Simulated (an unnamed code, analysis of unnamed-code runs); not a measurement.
# Moving an added electron between Cr sites in VCrO4 (Cmcm), part 2 of 2

Aim: the energy barrier that a trapped electron meets when it moves from one Cr atom to another one nearby in VCrO4 (Cmcm). The model is a cell of 48 host atoms.

unnamed code; plane-wave PAW DFT, PBEsol+U; relaxation of all atoms of a supercell at fixed charge in a uniform background; PAW set soft_1.

So far. Step 2 (The cell without the carrier): The largest displacement from an ideal site is 0.003 Å. Step 3 (The electron on the first site): The largest changes of the moments are 0.60 μB on Cr12, 0.08 μB on V4 and 0.08 μB on V5. The largest part sits on the chosen site.

## Step 4: The electron on the second site

The same start is made on the second site, to get the end of the hop.

Input file B.relax/input.yaml:

```yaml
crystal:
  lattice:
    - [0.0, 8.27410841, 6.04108019]
    - [5.55936973, -2.3e-07, 6.04108051]
    - [5.55936973, 8.27410864, -3.2e-07]
  atoms:
    - { symbol: V, position: [0.052162, 0.697084, 0.303759] }
    - { symbol: V, position: [0.052175, 0.697082, 0.803743] }
[... 2 atom lines left out ...]
    - { symbol: V, position: [0.446553, 0.802683, 0.198149] }
[... 11 atom lines left out ...]
    - { symbol: O, position: [0.267994, 0.996311, 0.255341] }
[... 4 atom lines left out ...]
    - { symbol: O, position: [0.245888, 0.503368, 0.7326] }
[... 15 atom lines left out ...]
    - { symbol: O, position: [0.108835, 0.858615, 0.642205] }
[... 6 atom lines left out ...]
    - { symbol: O, position: [0.396223, 0.632979, 0.36784] }
[... 2 atom lines left out ...]
    - { symbol: O, position: [0.896233, 0.133008, 0.867828] }
total_charge: -1
basis:
  ecutwfc: 420
  xc_grid: 2
hamiltonian:
  xc: pbesol
  hubbard:
    sites: [{ species: V, l: d, u_eff: 4.5 }, { species: Cr, l: d, u_eff: 4.5 }]
    projectors: ortho-atomic
  pseudopotentials: { kind: paw, paw: { folder: soft_1 }, xc_functional: pbe }
kpoints:
  mp_grid: { grid: [1, 1, 1] }
magnetization:
  spin_polarized: true
  initial_magnetization: 1
  spin_locking: { lock_magnetization: hard }
scf:
  occupations: { method: fermi_dirac, width: 0.01 }
  max_iter: 120
  lower_state_search: "off"
output:
  forces: true
relax:
  f_tol: 0.015
  max_steps: 70
  escape_saddle: false
checkpoint:
  write: "../B.relax.run"
  compress: false
  write_wavefunctions: true
  write_every: 100000
```

Command:

```bash
$ dft run input.yaml --threads 8 --pin off --max-ram 18841MiB --backend cpu --events-out ev --progress --plain --runs-dir out
```

Numbers of over 12 decimals in the logs are rounded to 6 here.

The program printed:

```text
[...]
Crystal: 48 atoms, lattice volume = 555.765 Å³
Basis set: ecut = 420 eV, 10849 PW (Γ), exchange–correlation on 144×120×144 points (8 copies of the dense FFT grid, shifted against one another)
Bands: 253, of which v1, the nominal top of the filled ones, is band 205 counted from 1 (204 counted from 0)
Symmetry: 1 space group operations
[...]
k-points: 1
[...]
Starting moments: Σ|m| = 25 μB on 8 of 48 sites
[...]
SCF iter   1: F=—  HF=-67767.459873 eV  |F-HF|=—  |Δ(HF+E_count)|=         —  Δρ=3.90e-2 (↑3.90e-2 ↓3.87e-2)  dr2=2.21e1  dr2_m=2.28e0  M=1.000 μB ∫|m|=28.396 μB  β_m=0.30  ethr=3.10e-3  ⟨swp⟩=5.0  Hψ=1620  notcnv=0  defer=23
[...]
--- Relaxed structure (8 steps of the walk, 6 accepted, 0 SCFs on fresh bases) ---
  F+E_penalty+E_count = -67777.95681361 eV   max|allowed force component| = 1.370e-2 eV/Å
  atoms:
    - { symbol: V, position: [0.051153, 0.695877, 0.304140] }
    - { symbol: V, position: [0.055166, 0.693112, 0.807722] }
[...]
- { symbol: V, position: [0.448409, 0.803082, 0.196917] }
[...]
- { symbol: Cr, position: [-0.000642, -0.000110, 0.500942] }
    [... 1 atom left out ...]
    - { symbol: Cr, position: [0.499361, 0.499889, 0.500943] }
[...]
- { symbol: O, position: [0.260019, 0.996733, 0.262970] }
[...]
- { symbol: O, position: [0.249450, 0.497949, 0.734500] }
[...]
- { symbol: O, position: [0.979825, 0.761960, 0.497790] }
    [... 4 atoms left out ...]
    - { symbol: O, position: [0.516934, 0.731723, 0.505022] }
    [... 5 atoms left out ...]
    - { symbol: O, position: [0.118868, 0.858840, 0.641989] }
    [... 6 atoms left out ...]
    - { symbol: O, position: [0.394180, 0.634807, 0.369421] }
    [... 3 atoms left out ...]
[key lines of the parts left out:]
SCF converged after 9 iterations
Magnetization: 1.0000 μB (205.0000 up, 204.0000 down)
Free energy (F): -67777.956814 eV
Fermi energy:    9.053972 (↑ 9.054005, ↓ 8.112681) eV
```

The job ended after 32 s (8 threads of Arm Neoverse V2, shared host; peak memory 1.3 GiB; 3.9 min of CPU time).

Distances from Cr10 without and with the electron:

```csv
atom,without (Å),with (Å)
O38,1.96,2.16
O47,1.96,2.16
O24,2.01,2.06
O27,2.01,2.06
O30,2.01,2.06
O17,2.01,2.06
```

The largest changes of the moments are 0.59 μB on Cr10, 0.09 μB on V7 and 0.09 μB on V2. The largest part sits on the chosen site.

## Step 5: Points on the line between the two structures

All atoms move on the straight line between the two relaxed structures, 2.22 amu^1/2 Å long in mass-weighted terms. Each point starts from the state of the point before, once from either end, so that both localised states can be followed; the midpoint is also started with the carrier shared.

Input file A.x0500/input.yaml:

```yaml
crystal:
  lattice:
    - [0.0, 8.27410841, 6.04108019]
    - [5.55936973, -2.3e-07, 6.04108051]
    - [5.55936973, 8.27410864, -3.2e-07]
  atoms:
    - { symbol: V, position: [0.052324, 0.696821, 0.303604] }
    - { symbol: V, position: [0.05273, 0.694905, 0.806364] }
[... 2 atom lines left out ...]
    - { symbol: V, position: [0.445903, 0.80492, 0.195496] }
[... 11 atom lines left out ...]
    - { symbol: O, position: [0.254609, 0.999348, 0.265145] }
[... 4 atom lines left out ...]
    - { symbol: O, position: [0.244058, 0.500491, 0.736734] }
[... 15 atom lines left out ...]
    - { symbol: O, position: [0.111684, 0.861908, 0.637249] }
[... 6 atom lines left out ...]
    - { symbol: O, position: [0.386692, 0.637986, 0.364544] }
[... 2 atom lines left out ...]
    - { symbol: O, position: [0.896343, 0.131736, 0.867407] }
total_charge: -1
basis:
  ecutwfc: 420
  xc_grid: 2
hamiltonian:
  xc: pbesol
  hubbard:
    sites: [{ species: V, l: d, u_eff: 4.5 }, { species: Cr, l: d, u_eff: 4.5 }]
    projectors: ortho-atomic
  pseudopotentials: { kind: paw, paw: { folder: soft_1 }, xc_functional: pbe }
kpoints:
  mp_grid: { grid: [1, 1, 1] }
magnetization:
  spin_polarized: true
  initial_magnetization: 1
  spin_locking: { lock_magnetization: hard }
scf:
  occupations: { method: fermi_dirac, width: 0.01 }
  max_iter: 120
  lower_state_search: "off"
output:
  forces: true
  eigenvalues: true
  eigenstates: { localisation: true }
  write_density: true
  write_potential: true
  volumetric_format: npy
checkpoint:
  read: "../A.x0375.run"
  write: "../A.x0500.run"
  compress: false
  write_wavefunctions: true
  write_every: 100000
```

The program printed:

```text
[...]
Warning: the atoms were moved onto the symmetric positions of the space group found under crystal.symmetry.tolerance 1.0e-5 (fractional; [...]
Warning: checkpoint.read: the run can stay near the saved state's solution: 44 site(s) moved relative to the saved geometry (max |Δs| = 1.871e-3 fractional); [...]
[...]
Crystal: 48 atoms, lattice volume = 555.765 Å³
Basis set: ecut = 420 eV, 10849 PW (Γ), exchange–correlation on 144×120×144 points (8 copies of the dense FFT grid, shifted against one another)
Bands: 253, of which v1, the nominal top of the filled ones, is band 205 counted from 1 (204 counted from 0)
Symmetry: 2 space group operations
[...]
k-points: 1
[...]
Starting moments: Σ|m| = 25 μB on 8 of 48 sites; this step starts from the density that it was given
[...]
SCF iter  19: F=-67777.818662 eV  HF=-67777.818662 eV  |F-HF|=2.45e-8  |Δ(HF+E_count)|=   6.61e-9  Δρ=1.88e-6 (↑1.88e-6 ↓1.77e-6)  dr2=4.45e-8  dr2_m=6.31e-9  M=1.000 μB ∫|m|=27.042 μB  ethr=2.44e-11  ⟨swp⟩=10.5  Hψ=3239  notcnv=0
SCF 1 converged in 19 iterations: F = -67777.818662 eV  dr2 = 4.45e-8
[...]
SCF converged after 19 iterations
[...]
Magnetization: 1.0000 μB (205.0000 up, 204.0000 down)
Absolute magnetization: 27.1226 μB (∫|ρ↑−ρ↓|, with the PAW one-centre terms)
[...]
Per-site moments (μB) at R_I (Å): [(0.017027, 0.682896), (0.078060, 0.677084), (0.017468, 0.682893), [... 45 left out ...]
Free energy (F): -67777.818662 eV
[...]
Internal energy: -67777.818662 eV  (E = F + TS)
E sigma→0 (E₀):  -67777.818662 eV
Entropy (-TS):   -0.000000 eV (-0.000 meV/atom)
Fermi energy:    9.079453 (↑ 9.079453, ↓ 8.151747) eV
[...]
--- Forces (eV/Å), atoms counted from 1 ---
  atom   1  V     -0.08878190    -0.06352320     0.02134338
  atom   2  V      0.10819365     0.02470286    -0.22753490
  [... 2 atoms left out ...]
  atom   5  V     -0.13080048    -0.00654876     0.19060942
  [... 4 atoms left out ...]
  atom  10  Cr     0.00000000     0.00000000     0.00000000
  [... 1 atom left out ...]
  atom  12  Cr     0.00000000     0.00000000     0.00000000
  [... 4 atoms left out ...]
  atom  17  O      0.11788923    -0.06688088    -0.13595012
  [... 4 atoms left out ...]
  atom  22  O     -0.05756493     0.04029919     0.11024342
  [... 4 atoms left out ...]
  atom  27  O      0.17326197     0.07793380     0.15581215
  [... 4 atoms left out ...]
  atom  32  O     -0.14061227    -0.06580277    -0.13514327
  [... 5 atoms left out ...]
  atom  38  O     -0.08692518    -0.43718411     0.24689435
  [... 6 atoms left out ...]
  atom  45  O      0.08851483     0.38435393    -0.22816176
  [... 3 atoms left out ...]
  max |Σ_I F_I| component: 6.94e-17 eV/Å
--- Band table (eV) ---
[...]
Occupation matrices written to <dir>
```

Run time: 8.3 s. Hardware: 8 threads; peak memory 1.3 GiB; 59 s of CPU time.

In the SCF lines HF is the Harris–Foulkes energy and dr2 the Hartree energy of the density residual, in eV; the loop may stop once dr2 is under the threshold and the program's other checks hold. Hψ counts applications of the Hamiltonian.

From eigenstates.tsv, first k-point; energies on the run's zero. The participation number counts the atoms that a state is spread over, of 48; bands count from 0.

```csv
spin,band,energy (eV),occupation,participation,largest share on,share
down,198,6.210,1.00,34.1,O39,0.05
down,199,6.214,1.00,18.3,O35,0.11
down,200,6.562,1.00,20.4,Cr13,0.11
down,201,6.566,1.00,20.8,Cr14,0.10
down,202,6.713,1.00,11.8,Cr13,0.17
down,203,6.718,1.00,11.8,Cr14,0.17
down,204,9.581,0.00,17.7,Cr13,0.09
down,205,9.704,0.00,17.9,Cr13,0.08
down,206,9.771,0.00,15.3,Cr13,0.13
down,207,9.774,0.00,15.5,Cr14,0.13
down,208,9.783,0.00,20.7,Cr14,0.08
up,199,6.254,1.00,29.9,O33,0.06
up,200,6.490,1.00,25.0,Cr10,0.09
up,201,6.611,1.00,21.9,Cr12,0.10
up,202,6.713,1.00,10.6,Cr10,0.20
up,203,6.732,1.00,10.2,Cr12,0.22
up,204,8.935,1.00,8.9,Cr12,0.22
up,205,9.224,0.00,7.3,Cr10,0.26
up,206,9.529,0.00,11.5,Cr9,0.16
up,207,9.631,0.00,11.2,Cr11,0.17
up,208,9.687,0.00,18.2,Cr11,0.11
up,209,9.777,0.00,18.3,Cr9,0.14
```

Under PBEsol+U (4.5 eV) at the zone centre alone, the highest filled state is spin up, spread over 9 of 48 atoms, and the lowest empty one, 0.29 eV above it, is spin up, spread over 7 of 48 atoms.

Spin density in the ac plane at fractional y = 0.750, through the centre, with atoms of V and Cr and O within 0.45 Å of it.

Values in e/Å³, 13 rows by 16 columns, each cell a mean:
```
 0.0  0.0  0.0  0.0  0.0  0.0  0.0  0.0  0.0  0.0  0.0  0.0  0.0  0.0  0.0  0.0
 0.0  0.0  0.0  0.0  0.0  0.0  0.0  0.0  0.0  0.0 -0.1 -0.2  0.0  0.0  0.0  0.0
 0.1  0.0  0.0  0.0  0.0  0.0  0.0  0.0  0.0  0.0 -0.3 -1.7 -1.0 -0.1  0.0  0.0
 0.0  0.0  0.0  0.0  0.0  0.0  0.0  0.0  0.0  0.0 -0.1 -0.9 -2.5 -0.6  0.0  0.0
 0.0  0.0  0.0  0.0  0.0  0.0  0.0  0.0  0.0  0.0  0.0  0.0 -0.3 -0.2  0.0  0.0
 0.0  0.0  0.0  0.0  0.0  0.0  0.0  0.0  0.0  0.0  0.0  0.0  0.0  0.0  0.0  0.0
 0.0  0.0  0.0  0.0  0.0  0.0  0.0  0.0  0.0  0.0  0.0  0.0  0.0  0.0  0.0  0.0
 0.0  0.0  0.0  0.0  0.0  0.0  0.0  0.0  0.0  0.0  0.0  0.0  0.0  0.0  0.0  0.0
 0.0  0.0  0.0  0.0  0.0  0.0  0.0  0.0  0.0  0.0 -0.2 -0.7 -0.2  0.0  0.0  0.0
 0.0  0.0  0.0  0.0  0.0  0.0  0.1  0.0  0.0  0.0 -0.2 -1.9 -2.3 -0.3  0.0  0.0
 0.0  0.0  0.0  0.0  0.0  0.0  0.0  0.0  0.0  0.0  0.0 -0.2 -1.2 -0.5 -0.1  0.0
 0.0  0.0  0.0  0.0  0.0  0.0  0.0  0.0  0.0  0.0  0.0  0.0 -0.1 -0.1  0.0  0.0
 0.0  0.0  0.0  0.0  0.0  0.0  0.0  0.0  0.0  0.0  0.0  0.0  0.0  0.0  0.0  0.0
```
Columns run along a (10.2 Å), rows up along c (10.0 Å). Atoms in or near the plane, at fractional coordinates: V at (0.05, 0.30), V at (0.05, 0.81), V at (0.45, 0.20), V at (0.45, 0.70), Cr at (0.75, 0.25), Cr at (0.75, 0.75), O at (0.98, 0.50), O at (0.98, 0.00), O at (0.52, 0.00), O at (0.52, 0.50).

Valence density in the ac plane at fractional y = 0.750, through the centre, with atoms of V and Cr and O within 0.45 Å of it. It is the smooth field of the valence electrons, not physical close to the nuclei.

Values in e/Å³, 13 rows by 16 columns, each cell a mean:
```
 4  1  0  0  0  0  0  1  4  2  0  0  0  0  0  2
 2  1  0  0  0  0  0  0  0  1  1  1  0  1  0  1
 5  3  0  0  0  0  2  1  0  0  1  9  5  1  1  1
 1  2  1  0  0  0  3  6  1  1  1  5 12  3  0  0
 0  0  1  0  0  0  0  3  2  1  1  0  1  1  0  0
 1  0  0  0  0  0  0  3  2  0  0  0  0  0  1  2
 4  1  0  0  0  0  0  2  6  2  0  0  0  0  1  5
 2  1  0  0  0  0  0  0  1  1  0  0  0  0  0  1
 5  2  0  0  0  1  1  0  0  0  1  3  1  1  1  2
 3  4  1  0  0  0  2  3  0  0  1 10 12  1  0  0
 0  1  1  0  0  0  1  5  3  1  1  1  6  2  0  0
 0  0  0  0  0  0  0  1  1  0  1  0  0  0  1  1
 3  0  0  0  0  0  0  3  4  1  0  0  0  0  1  5
```
Columns run along a (10.2 Å), rows up along c (10.0 Å). Atoms in or near the plane, at fractional coordinates: V at (0.05, 0.30), V at (0.05, 0.81), V at (0.45, 0.20), V at (0.45, 0.70), Cr at (0.75, 0.25), Cr at (0.75, 0.75), O at (0.98, 0.50), O at (0.98, 0.00), O at (0.52, 0.00), O at (0.52, 0.50).

Electrostatic potential energy in the ac plane at fractional y = 0.750, through the centre, with atoms of V and Cr and O within 0.45 Å of it. With pseudopotentials it is smooth inside the atoms' cores, unlike the true potential.

Values in eV, 13 rows by 16 columns, each cell a mean:
```
-24   3  13  13  13  13  13   7 -20 -13  10  12  13  12   8  -9
-20   1  11  12  11   8   8  11  11   5  -4  -3   8   7   4 -18
-33 -26   2  11  10   0 -16  -6   9   9 -11 -24 -17   2   6  -9
 -6 -21  -7   9  11   4 -23 -34 -14   7   4 -17 -22 -17   7   9
 11   7   4   9  12  11   2 -21 -26  -1   5   6  -7 -12   4  11
  7  13  12  12  13  13   9 -17 -14   4  10  12  12   9  -3 -14
-24   8  13  13  13  13  13  -6 -31  -8  11  13  13  12   5 -26
-16   4  12  13  12  11  12  12   2  -4   5   9  11  10   5  -8
-31 -12   8  12  10   3   0   8  11   8 -12 -19  -4   5   4 -20
-25 -31  -5   9  10   1 -25 -23   2   9  -4 -23 -21  -7   8   2
  6  -6  -2   8  11   9 -11 -32 -25   3   4  -4 -21 -20   5  11
 12  11   9  11  12  12   8 -11 -15   1   8  10   7   2   1   4
-11  12  13  13  13  13  11 -20 -25   3  11  13  13  12  -1 -29
```
Columns run along a (10.2 Å; values clipped at the 3rd and 97th percentile), rows up along c (10.0 Å). Atoms in or near the plane, at fractional coordinates: V at (0.05, 0.30), V at (0.05, 0.81), V at (0.45, 0.20), V at (0.45, 0.70), Cr at (0.75, 0.25), Cr at (0.75, 0.75), O at (0.98, 0.50), O at (0.98, 0.00), O at (0.52, 0.00), O at (0.52, 0.50).

Free energies from the first end:

```csv
started from,fraction,energy (eV),moment change on Cr12 (μB),on Cr10 (μB)
first site,0,0.000,0.60,0.01
first site,0.125,0.013,0.56,0.05
first site,0.25,0.051,0.52,0.09
first site,0.375,0.103,0.45,0.14
first site,0.5,0.138,0.31,0.29
first site,0.625,0.107,0.15,0.44
second site,0.875,0.015,0.05,0.56
second site,0.75,0.054,0.09,0.51
second site,0.625,0.107,0.15,0.44
second site,0.5,0.138,0.31,0.29
second site,0.375,0.103,0.45,0.14
shared,0.5,0.138,0.31,0.29
second site,1,0.000,0.01,0.59
```

## Step 6: Outcome

```json
{
 "distance of the two sites without the carrier": "4.98 Å"
}
```

The highest point of the line lies 0.14 eV above the first end, but there the electron is shared along a chain of sites and their images, so this is no barrier of a single pair, which may be higher, and the image-charge term need not cancel. The second site lies about half a repeat away: the first meets it and its image at 4.98 and 4.98 Å, so the cell models a chain, and nothing is concluded on the coupling of a single pair. A shorter hop, 3.02 Å to Cr15 (opposite spin), was not computed. No run compares the localised electron with one spread in the band, so its binding is unknown. The magnetic order was assumed and need not be the ground state. The total moment is locked, so a carrier of the other spin direction was not tried. The program's search for lower electronic states was switched off in all runs, so that each state is followed; none is shown to be the lowest at its structure. No image-charge correction is applied; it nearly cancels along the line while the charge stays localised. Keep in mind: sampling at the zone centre alone can move energies of charged and open-shell states by tenths of an eV or more in cells of this size; the images are only 8.2 Å apart; gap and trapping depend on the U chosen (V d 4.5 eV, Cr d 4.5 eV).

[Logs are printed without paths, hosts, clocks, repeated set-up lines and the standing remarks that a program may print on its own settings, such as how far it seeks lower states.]

[Hosts, paths, dates, database ids (printed as entryN), source tags and the programs' standing remarks are cut or masked in the printed files.]
